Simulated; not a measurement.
# MgH2O2 (model structure): what the settings do to the optical spectrum, part 2 of 2

Settings are changed, step by step, from a base run on MgH2O2 (model structure). The cell was made here by substitution or stacking, whether or not such a phase is known.

DFT, PBE, plane-wave PAW, default files, scalar-relativistic, independent-particle optical response without local fields.

So far. Step 4 (Line width, 0.2 eV): The static polarisability hardly moves (0.6331 to 0.6338 Å), the least direct gap stays at 3.36 eV and the onset stays at 3.36 eV, in 71 % of the base run's time. Step 5 (Biaxial strain, x +4.0 %, y +4.0 %): The static polarisability goes from 0.633 to 0.636 Å, the least direct gap goes from 3.36 to 3.49 eV and the onset goes from 3.36 to 3.49 eV, in 72 % of the base run's time.

## 7. Sum at the mesh points, 13×13×1

How good is the plain sum over mesh points?

File input.yaml:

```yaml
crystal:
  lattice:
    - [3.1858704094, 0.0108168484, 0.0]
    - [1.5832659986, 2.7646258422, 0.0]
    - [0.0, 0.0, 19.0]
  atoms:
    - { symbol: Mg, position: [0.331727042, 0.331727042, 0.5] }
    - { symbol: O, position: [0.665060967, 0.665060967, 0.4455672985] }
    - { symbol: O, position: [-0.001606883, -0.001606883, 0.5544327015] }
    - { symbol: H, position: [0.665089059, 0.665089059, 0.3948351458] }
    - { symbol: H, position: [0.998365025, 0.998365025, 0.6051648542] }
kpoints:
  mp_grid: { grid: [10, 10, 1] }
scf:
  occupations: { method: fixed }
hamiltonian:
  xc: pbe
  pseudopotentials: { kind: paw }
output:
  optics:
    e_range: [0, 10]
    de: 0.05
    sigma: 0.1
    nscf_kmesh: { grid: [13, 13, 1] }
    kdotp_interpolation: "off"
    bands: { spectra_wanted_up_to: 10 }
```

Run with:

```
$ dft run input.yaml --threads 4 --pin off --max-ram 8192MiB --backend cpu --events-out ev --progress --plain --runs-dir out
```

Numbers of over 12 decimals in the logs are rounded to 6 here.

The program printed:

```text
[...]
Crystal: 5 atoms, lattice volume = 167.022 Å³
Basis set: ecut = 420 eV, 3291 PW (Γ)
Bands: 17, of which v1, the nominal top of the filled ones, is band 12 counted from 1 (11 counted from 0)
[...]
k-points: 31 of 100
[...]
SCF 1 converged in 9 iterations: F = -3094.014642 eV  dr2 = 5.31e-13
[...]
SCF converged after 9 iterations
Free energy (F): -3094.014642 eV
[...]
Fermi energy:    -2.726717 eV
[...]
(head of the table of spectra)
# eps_inf(xx yy zz) = 1.418951 1.418962 1.444698
# eps_inf_bands = all
# eps_inf_summed_bands(xx yy zz) = 1.341080 1.341094 1.362541
# eps_inf_completed(xx yy zz) = 1.418951 1.418962 1.444698
# k_sum = mesh_points (output.optics.kdotp_interpolation: off)
# eps_inf_relative_error = 0.0041
# f_sum_n_eff(xx yy zz) = 5.822178 5.822369 7.306625 of n_electrons = 24.000000
# f_sum_n_eff_momentum_only(xx yy zz) = 6.249886 6.250077 7.810642
# n_bands = 30
# n_bands_set_by = photon_energy
# valid_up_to_ev = 14.427811
# evaluated_top_ev = 92.000000
# all_electron_strengths = true
# band_completion = completed
# lanczos_steps = 10
# wanted_up_to_ev = 10.000000
```

It took 7.4 s on 4 threads of Intel Xeon Platinum 8375C at 2.90GHz (Ice Lake), shared host; peak memory 0.64 GiB; 26 s of CPU time.

This step gave:

```
static polarisability along x : 0.6334 Å
least direct gap on the mesh  : 3.362 eV
spectra valid up to           : 14.43 eV
electrons in the f-sum        : 5.822
```

The sum runs over mesh points 0.18 Å⁻¹ apart with no interpolation, so peaks are partly noise of the mesh and static values carry its error.

The absorbance of the free sheet has structure finer than the step of the table below, so its rows give means over 0.5 eV, whole bins alone (the curve runs from 0 to 10 eV). Peaks (eV: height): base run 3.50: 0.968, 6.45: 1.45, 8.60: 2.88; sum at the mesh points, 13×13×1 6.50: 1.70, 7.15: 1.84, 7.45: 2.26, 8.20: 1.84, 8.65: 3.33, 9.10: 3.41, 9.55: 3.85.

The runs together. Absorbance of the free sheet against photon energy; means over each step:

```tsv
photon energy (eV)	base run (%)	sum at the mesh points, 13×13×1 (%)
2.5	0	0
3.0	0.00428	0.00923
3.5	0.728	0.717
4.0	0.676	0.631
4.5	0.691	0.812
5.0	0.733	0.694
5.5	0.601	0.540
6.0	0.569	0.681
6.5	1.32	1.21
7.0	1.26	1.28
7.5	1.25	1.26
8.0	1.07	1.09
8.5	2.20	2.25
9.0	2.73	2.67
9.5	2.67	2.80
```

The static polarisability stays at 0.633 Å and the least direct gap stays at 3.36 eV, in 37 % of the base run's time.

## 8. Uniaxial strain, x +4.0 %

Deforming the cell changes overlaps and with them gaps and oscillator strengths.

Changes to input.yaml since step 7:

```diff
@@ -2,4 +2,4 @@
   lattice:
-    - [3.1858704094, 0.0108168484, 0.0]
-    - [1.5832659986, 2.7646258422, 0.0]
+    - [3.3133052258, 0.0108168484, 0.0]
+    - [1.6465966386, 2.7646258422, 0.0]
     - [0.0, 0.0, 19.0]
@@ -12,3 +12,3 @@
 kpoints:
-  mp_grid: { grid: [10, 10, 1] }
+  mp_grid: { grid: [9, 10, 1] }
 scf:
@@ -23,4 +23,3 @@
     sigma: 0.1
-    nscf_kmesh: { grid: [13, 13, 1] }
-    kdotp_interpolation: "off"
+    nscf_kmesh: { grid: [14, 14, 1] }
     bands: { spectra_wanted_up_to: 10 }
```

The program printed:

```text
[...]
Crystal: 5 atoms, lattice volume = 173.703 Å³
Basis set: ecut = 420 eV, 3447 PW (Γ)
Bands: 17, of which v1, the nominal top of the filled ones, is band 12 counted from 1 (11 counted from 0)
[...]
k-points: 46 of 90
[...]
SCF 1 converged in 9 iterations: F = -3093.983014 eV  dr2 = 4.33e-13
[...]
SCF converged after 9 iterations
Free energy (F): -3093.983014 eV
[...]
Fermi energy:    -2.857768 eV
[...]
(head of the table of spectra)
# eps_inf(xx yy zz) = 1.423037 1.416025 1.432610
# eps_inf_bands = all
# eps_inf_summed_bands(xx yy zz) = 1.346690 1.339124 1.351460
# eps_inf_completed(xx yy zz) = 1.423037 1.416025 1.432610
# k_sum = mesh_cells
# eps2_relative_error = 0.0014
# eps_inf_relative_error = 0.0071
# f_sum_n_eff(xx yy zz) = 5.767140 5.715277 7.212914 of n_electrons = 24.000000
# f_sum_n_eff_momentum_only(xx yy zz) = 6.221681 6.169350 7.738757
# n_bands = 30
# n_bands_set_by = photon_energy
# valid_up_to_ev = 14.075858
# evaluated_top_ev = 92.300000
# all_electron_strengths = true
# band_completion = completed
# lanczos_steps = 11
# wanted_up_to_ev = 10.000000
# change_inside_cells = 0.0011 (estimated)
```

It took 21 s on 4 threads; peak memory 1.2 GiB.

Read-outs, printed or worked out from the files:

```
static polarisability along x                         : 0.6396 Å
onset (0.5 % absorbance, or the direct gap if higher) : 3.461 eV
strongest absorbance peak                             : 8.620 eV
peak absorbance                                       : 3.253 %
least direct gap on the mesh                          : 3.389 eV
spectra valid up to                                   : 14.08 eV
program's estimate of the k-sum error in Im epsilon   : 0.14 %
electrons in the f-sum                                : 5.767
```

The atoms keep their fractional positions in the strained cell; they aren't relaxed.

The static polarisability goes from 0.633 to 0.640 Å, the least direct gap goes from 3.36 to 3.39 eV, the onset goes from 3.36 to 3.46 eV and the strongest peak hardly moves (8.614 to 8.620 eV), at about the same cost.

## 9. Cost and result

Missteps, static runs and runs along another axis are left out of this table.

Times are for 4 threads of Intel Xeon Platinum 8375C at 2.90GHz (Ice Lake), shared host. Results by setting:

```tsv
no.	run	least direct gap on the mesh (eV)	static polarisability along x (Å)	time	memory (GiB)
1	spectrum	3.362	0.6331	20 s	0.91
2	line width, 0.2 eV	3.362	0.6338	14 s	0.89
3	biaxial strain, x +4.0 %, y +4.0 %	3.492	0.6361	14 s	0.94
4	sum at the mesh points, 13×13×1 (k not converged)	3.362	0.6334	7.4 s	0.64
5	uniaxial strain, x +4.0 %	3.389	0.6396	21 s	1.2
```

## 10. What came out

```json
{"static polarisability along x": "0.633 Å", "onset (0.5 % absorbance, or the direct gap if higher)": "3.36 eV", "strongest absorbance peak": "8.61 eV", "peak absorbance": "2.88 %"}
```

In words: The static polarisability, missteps apart, moves most in “uniaxial strain, x +4.0 %” (+1 %). It changes by under 1 % in “biaxial strain, x +4.0 %, y +4.0 %”, “line width, 0.2 eV” and “sum at the mesh points, 13×13×1”. In the base run the highest peak of the absorbance is 2.9 % of normally incident light, at 8.61 eV (E ∥ x, up to 10 eV). Across the runs of step 9 the least direct gap on the mesh runs from 3.36 eV (spectrum) to 3.49 eV (biaxial strain, x +4.0 %, y +4.0 %), while the wall time spans a factor of 2.8. Excitons and phonon-assisted transitions are missing, and so are local fields; PBE gaps are as a rule too small, which pulls the onset down and the polarisability up. In the base run ε includes the program's bounded estimate of what the bands above those summed add. In the base run the cell is 19.0 Å high, and the in-plane polarisability is (ε − 1) times that height over 4π; a run in another cell uses its own height.

[Logs are printed without paths, hosts, clocks, repeated set-up lines and the standing remarks that a program may print on its own settings, such as how far it seeks lower states.]

[Hosts, paths, dates, database ids (printed as entryN), source tags and the programs' standing remarks are cut or masked in the printed files.]
